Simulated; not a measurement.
# Charge state +1 of Cu_Ca in CaO (Fm-3m), part 3 of 3

One charge state (+1) of a substitutional impurity in CaO (Fm-3m), run in a cell of 54 host atoms with 1 Ca taken out and 1 Cu put in.

Plane-wave PAW DFT, r2SCAN; relaxation and single points of a defect supercell at fixed charge in a uniform background.

So far. Step 2 (Relaxing the atoms, r2SCAN): After 100 cycles the residual stands at 0.27, against 0.10 at cycle 51 and a least value of 0.0077. The cap of 100 cycles in the input ended the loop.

**4. Levels and charges at this geometry**

Level of this step: plane-wave PAW DFT, r2SCAN; single point of a charged defect supercell on the structure relaxed with r2SCAN; PAW set soft_1.

Defect states can disperse in a cell of this size, so the energy is taken again at a 2×2×2 shifted mesh, on the relaxed structure. This run also reports how far each state near the gap is spread.

The sampling is now a 2×2×2 shifted mesh.

Contents of qp1.point/input.yaml:

```yaml
crystal:
  checkpoint: "../qp1.relax_smeared.run"
  host: checkpoint
total_charge: 1
basis:
  ecutwfc: 500
  xc_grid: 2
hamiltonian:
  xc: r2scan
  pseudopotentials: { kind: paw, paw: { folder: soft_1 } }
kpoints:
  mp_grid: { grid: [2, 2, 2], shift: [0.5, 0.5, 0.5] }
scf:
  occupations: { method: fermi_dirac, width: 0.01 }
  max_iter: 100
output:
  forces: true
  eigenvalues: true
  charged_corrections:
    epsilon: 3.85
    static_epsilon: 16.67
    defect_position: [0.666667, 0.666667, 0.333333]
  eigenstates: { localisation: true }
  populations: true
  band_densities: [{ bands: [v1, v1] }, { bands: [c1, c1] }]
  write_density: true
  write_potential: true
  volumetric_format: npy
checkpoint:
  read: "../qp1.relax_smeared.run"
  write: "../qp1.point.run"
  compress: false
  write_wavefunctions: false
  write_every: 100000
```

Started as:

```bash
dft run input.yaml --threads 8 --pin off --max-ram 15073MiB --backend cpu --events-out ev --progress --plain --runs-dir out
```

Numbers of over 12 decimals in the logs are rounded to 6 here.

What it wrote:

```text
[...]
crystal.checkpoint: the structure is that of <dir>, a `relax` run, at its step 15: its result, under r2scan at a charge of 1 e; 54 atoms read, 0 with a starting moment; crystal.structure_sha256 for this input is
[...]
Crystal: 54 atoms, lattice volume = 744.345 Å³
Basis set: ecut = 500 eV, 18883 PW (Γ), exchange–correlation on 150×150×150 points (8 copies of the dense FFT grid, shifted against one another)
Bands: 274, of which v1, the nominal top of the filled ones, is band 220 counted from 1 (219 counted from 0)
Symmetry: 1 space group operations
[...]
k-points: 4 of 8 (time reversal used)
[...]
Stability of the state it starts from, as read at its close in the unpolarized treatment: not read negative (Ritz values of 1 − χ₀K, real part plus size of imaginary part, from 1.0 to 1.2, by its mixing steps under no symmetry)
[...]
SCF iter   7: F=-69451.807319 eV  HF=-69451.807319 eV  |F-HF|=5.68e-9  |Δ(HF+E_count)|=   2.39e-7  Δρ=2.05e-6  dr2=3.45e-8  dr2_τ=2.28e-9  ethr=2.27e-11  ⟨swp⟩=21.0  Hψ=9673  notcnv=0
SCF 1 converged in 7 iterations: F = -69451.807319 eV  dr2 = 3.45e-8
[...]
SCF converged after 7 iterations
Free energy (F): -69451.807319 eV
[...]
Internal energy: -69451.807319 eV  (E = F + TS)
E sigma→0 (E₀):  -69451.807319 eV
Fermi energy:    7.984011 eV
[...]
--- Forces (eV/Å), atoms counted from 1 ---
  atom   1  Ca     0.00722628     0.00556689     0.00812134
  atom   2  O      0.00189046     0.00387562    -0.00091708
  [... 6 atoms left out ...]
  atom   9  Ca     0.00026533    -0.00004738     0.00057691
  [... 11 atoms left out ...]
  atom  21  Ca     0.00002817     0.00180916     0.00015091
  [... 6 atoms left out ...]
  atom  28  O      0.01014139     0.00825405     0.01061406
  [... 3 atoms left out ...]
  atom  32  O     -0.00452121    -0.00874478     0.01430985
  [... 1 atom left out ...]
  atom  34  O      0.00768410     0.00325700    -0.01604065
  [... 9 atoms left out ...]
  atom  44  O     -0.00627566    -0.00220441     0.01787879
  [... 1 atom left out ...]
  atom  46  O      0.00509581     0.00835131    -0.01255238
  [... 2 atoms left out ...]
  atom  49  Ca     0.00317046     0.00532446     0.00553945
  atom  50  O     -0.01017782    -0.00757062    -0.00958062
  atom  51  Cu    -0.00026168    -0.00048843     0.00060292
  [... 3 atoms left out ...]
  max |Σ_I F_I| component: 3.30e-2 eV/Å
--- Charged-cell corrections in eV (Makov–Payne, q = +1.000 e, ε = 3.850 of the electrons, 16.670 with the ions) ---
[...]
E_corr1          = +0.595995  (monopole, q²α_M/2εL)
  F Makov-Payne    = n/a  (the rows are of the electrons' constant alone; dft place-levels tells what screens the charge)
[...]
--- Band table (eV) ---
[...]
[... further k-points left out ...]
--- Löwdin populations: 54 sites ---
  site symbol       q [e]
     0     Ca      8.3337
     1      O      7.3612
  [... 6 atoms left out ...]
     8     Ca      8.3339
  [... 11 atoms left out ...]
    20     Ca      8.3339
  [... 6 atoms left out ...]
    27      O      7.3646
  [... 3 atoms left out ...]
    31      O      7.1499
  [... 1 atom left out ...]
    33      O      7.1500
  [... 9 atoms left out ...]
    43      O      7.1501
  [... 1 atom left out ...]
    45      O      7.1500
  [... 2 atoms left out ...]
    48     Ca      8.3339
    49      O      7.3646
    50     Cu     17.7452
  [... 3 atoms left out ...]
  spilling = 0.017356 (of n_electrons = 440.000000)
--- Band densities, each state counted as filled ---
  window                                       electrons  max residual (eV)  cut levels
  bands: [v1, v1]                               2.000000             1.9e-9           0
  bands: [c1, c1]                               2.000000             3.4e-5           0
```

The job ended after 51 s (8 threads of Arm Neoverse V2, shared host; peak memory 4.9 GiB).

Under r2SCAN at a 2×2×2 shifted mesh the largest force component on this structure is 0.02 eV/Å.

From eigenstates.tsv, first k-point; energies on the run's zero. The participation number counts the atoms that a state is spread over, of 54; bands count from 0.

| spin | band | energy (eV) | occupation | participation | largest share on | share |
| --- | --- | --- | --- | --- | --- | --- |
| both | 214 | 7.064 | 2.00 | 25.4 | O54 | 0.08 |
| both | 215 | 7.115 | 2.00 | 22.3 | O28 | 0.07 |
| both | 216 | 7.197 | 2.00 | 24.8 | O50 | 0.08 |
| both | 217 | 7.318 | 2.00 | 26.7 | O28 | 0.07 |
| both | 218 | 7.342 | 2.00 | 23.0 | O50 | 0.06 |
| both | 219 | 7.668 | 2.00 | 4.7 | Cu51 | 0.27 |
| both | 220 | 8.304 | 0.00 | 4.3 | Cu51 | 0.41 |
| both | 221 | 12.065 | 0.00 | 34.2 | Ca19 | 0.06 |
| both | 222 | 12.175 | 0.00 | 43.7 | Ca19 | 0.03 |
| both | 223 | 12.202 | 0.00 | 43.7 | Ca5 | 0.03 |
| both | 224 | 12.560 | 0.00 | 42.5 | Ca49 | 0.04 |

Under r2SCAN at the first k-point of a 2×2×2 shifted mesh, the highest filled state is spread over 5 of 54 atoms, and the lowest empty one, 0.64 eV above it, is spread over 4 of 54 atoms.

Löwdin populations of the atoms near the centre, and their excess over far atoms of the same element, which can also hold differences between inequivalent host sites (the log counts sites from 0):

| atom | distance from the centre (Å) | electrons | excess |
| --- | --- | --- | --- |
| Cu51 | 0.01 | 17.745 | - |
| O32 | 1.98 | 7.150 | -0.211 |
| O44 | 1.98 | 7.150 | -0.211 |
| O34 | 1.98 | 7.150 | -0.211 |
| O46 | 1.99 | 7.150 | -0.211 |
| O28 | 2.60 | 7.365 | 0.004 |
| O50 | 2.62 | 7.365 | 0.004 |
| Ca49 | 3.35 | 8.334 | 0.001 |

Smooth density of the highest filled band in the ac plane at fractional y = 0.667, through the centre, with atoms of Ca and Cu within 0.45 Å of it.

Ten steps, logarithmic in the rise over the least value, from '_' (0.0 Å⁻³) to '@' (1.8 Å⁻³), each cell a mean:
```
__________________________________________________________
__________________________________________________________
__________________________________________________________
__________________________________________________________
__________________________________________________________
__________________________________________________________
__________________________________________________________
__________________________________________________________
__________________________________________________________
__________________________________________________________
__________________________________________________________
__________________________________________________________
__________________________________________________________
______________________________________..__________________
________________________________..==++++::________________
__________________________________--%%@@%%::______________
____________________________________--##%%++::____________
______________________________________::::::..____________
__________________________________________________________
__________________________________________________________
__________________________________________________________
__________________________________________________________
__________________________________________________________
__________________________________________________________
```
Columns run along a (10.2 Å), rows up along c (10.2 Å). Atoms in or near the plane, at fractional coordinates: Ca at (0.00, 0.00), Ca at (0.00, 0.33), Ca at (0.00, 0.67), Ca at (0.34, 0.00), Ca at (0.34, 0.34), Ca at (0.34, 0.66), Ca at (0.67, 0.00), Cu at (0.67, 0.33), Ca at (0.67, 0.66).

Smooth density of the lowest empty band in the ac plane at fractional y = 0.667, through the centre, with atoms of Ca and Cu within 0.45 Å of it.

Values in Å⁻³, 13 rows by 16 columns, each cell a mean:
```
0.0 0.0 0.0 0.0 0.0 0.0 0.0 0.0 0.0 0.0 0.0 0.0 0.0 0.0 0.0 0.0
0.0 0.0 0.0 0.0 0.0 0.0 0.0 0.0 0.0 0.0 0.0 0.0 0.0 0.0 0.0 0.0
0.0 0.0 0.0 0.0 0.0 0.0 0.0 0.0 0.0 0.0 0.0 0.0 0.0 0.0 0.0 0.0
0.0 0.0 0.0 0.0 0.0 0.0 0.0 0.0 0.0 0.0 0.0 0.0 0.0 0.0 0.0 0.0
0.0 0.0 0.0 0.0 0.0 0.0 0.0 0.0 0.0 0.0 0.0 0.0 0.0 0.0 0.0 0.0
0.0 0.0 0.0 0.0 0.0 0.0 0.0 0.0 0.0 0.0 0.0 0.0 0.0 0.0 0.0 0.0
0.0 0.0 0.0 0.0 0.0 0.0 0.0 0.0 0.0 0.0 0.0 0.0 0.0 0.0 0.0 0.0
0.0 0.0 0.0 0.0 0.0 0.0 0.0 0.0 0.0 0.0 0.2 0.0 0.0 0.0 0.0 0.0
0.0 0.0 0.0 0.0 0.0 0.0 0.0 0.0 0.0 0.0 1.6 0.8 0.0 0.0 0.0 0.0
0.0 0.0 0.0 0.0 0.0 0.0 0.0 0.0 0.0 0.0 0.1 0.2 0.0 0.0 0.0 0.0
0.0 0.0 0.0 0.0 0.0 0.0 0.0 0.0 0.0 0.0 0.0 0.0 0.0 0.0 0.0 0.0
0.0 0.0 0.0 0.0 0.0 0.0 0.0 0.0 0.0 0.0 0.0 0.0 0.0 0.0 0.0 0.0
0.0 0.0 0.0 0.0 0.0 0.0 0.0 0.0 0.0 0.0 0.0 0.0 0.0 0.0 0.0 0.0
```
Columns run along a (10.2 Å), rows up along c (10.2 Å). Atoms in or near the plane, at fractional coordinates: Ca at (0.00, 0.00), Ca at (0.00, 0.33), Ca at (0.00, 0.67), Ca at (0.34, 0.00), Ca at (0.34, 0.34), Ca at (0.34, 0.66), Ca at (0.67, 0.00), Cu at (0.67, 0.33), Ca at (0.67, 0.66).

Valence density in the ac plane at fractional y = 0.667, through the centre, with atoms of Ca and Cu within 0.45 Å of it. It is the smooth field of the valence electrons, not physical close to the nuclei.

Ten steps, logarithmic in the rise over the least value, from '_' (0 e/Å³) to '@' (56 e/Å³), each cell a mean:
```
++==--..________::==++==::________..--==++--..________..--
::--::..__________::----::__________..::--::..__________..
______________________..__________________________________
__________________________________________________________
__________________________________________________________
..____________......______________......____________..::::
--::__________::====--..________..--====::__________::--==
++==::________::==++++--..________--==++==::________..--++
++==--..________--==++==::________..--++++--..________::==
----::..__________::----::__________..::----..__________..
______________________..________________....______________
__________________________________________________________
__________________________________________________________
______________..::::..____________..::..______________....
--::__________::====--..__________--****--__________..--==
++==::________::==++++==..________--%%@@%%--________..--++
++==--..________::==++==::________..++%%%%++..________::==
----::..__________::----..__________..--==--..__________..
__....____________________________________________________
__________________________________________________________
__________________________________________________________
..____________..::..______________..::..____________..::::
==::__________::====--..________..--====--..________..--==
++==::________::==++++--..________--==++++--________..--++
```
Columns run along a (10.2 Å), rows up along c (10.2 Å). Atoms in or near the plane, at fractional coordinates: Ca at (0.00, 0.00), Ca at (0.00, 0.33), Ca at (0.00, 0.67), Ca at (0.34, 0.00), Ca at (0.34, 0.34), Ca at (0.34, 0.66), Ca at (0.67, 0.00), Cu at (0.67, 0.33), Ca at (0.67, 0.66).

From the caveats of place-levels on the r2SCAN run of this state at a 2×2×2 shifted mesh, each cut to its opening words:

- charge +1: its alignment with the host at atomic sites is doubtful: the cell is too small to show whether the defect's potential has decayed: take a larger one

**5. Outcome**

```yaml
charge: +1
total_moment: none, the run has no spin polarisation
energy_over_the_lowest_state_of_this_charge_uncorrected: 0.31 eV
energy_gained_in_the_first_finished_relaxation_of_this_state_as_set_up: 1.29 eV, from the randomly displaced start
largest_displacement_from_the_ideal_sites: 0.42 Å
neighbours_of_cu51: O 1.98, O 1.98, O 1.98, O 1.98, O 2.61, O 2.61 Å
correction_by_place_levels_image_charge_and_alignment_r2scan: 0.09 eV
move_of_cu51_off_its_site: 0.00 Å
highest_filled_state_at_the_first_k_point: spread over 5 of 54 atoms
lowest_empty_state_at_the_first_k_point: 0.64 eV above it, spread over 4 of 54 atoms
```

In words: At charge +1 the cell relaxes by 1.29 eV from its start (a figure that depends in part on that start) in its first finished relaxation; after the last one (r2SCAN) atoms stand up to 0.42 Å from the ideal sites; at the first k-point the highest filled state is spread over 5 of 54 atoms and the lowest empty one lies 0.64 eV above it. place-levels (r2SCAN) holds charge +1 at 2 μB (lowest) and 0 μB (0.30 eV over the lowest), and puts (+1/0) at 0.54 eV above the valence top, with a gap of 4.20 eV. Another run of this charge, with another spin or start, lies 0.31 eV lower under r2SCAN at a 2×2×2 shifted mesh, so this is not the ground state. The energy fell by 1.290 eV from the randomly displaced start; against the sites as typed, O32 ends farthest off, by 0.42 Å, once the mean shift is taken out. Fixed occupations did not converge here, and a width of 0.01 eV did. Keep in mind: r2SCAN makes the gap too small and tends to spread out bound carriers.

[Logs are printed without paths, hosts, clocks, repeated set-up lines and the standing remarks that a program may print on its own settings, such as how far it seeks lower states.]

[Hosts, paths, dates, database ids (printed as entryN), source tags and the programs' standing remarks are cut or masked in the printed files.]

[A defect's name tells the site on which it was built; relaxed atoms can leave that site.]

[For some hosts the program warned that the k-mesh of the response run may be too coarse for force constants and the static dielectric constant; such warnings are not shown here.]
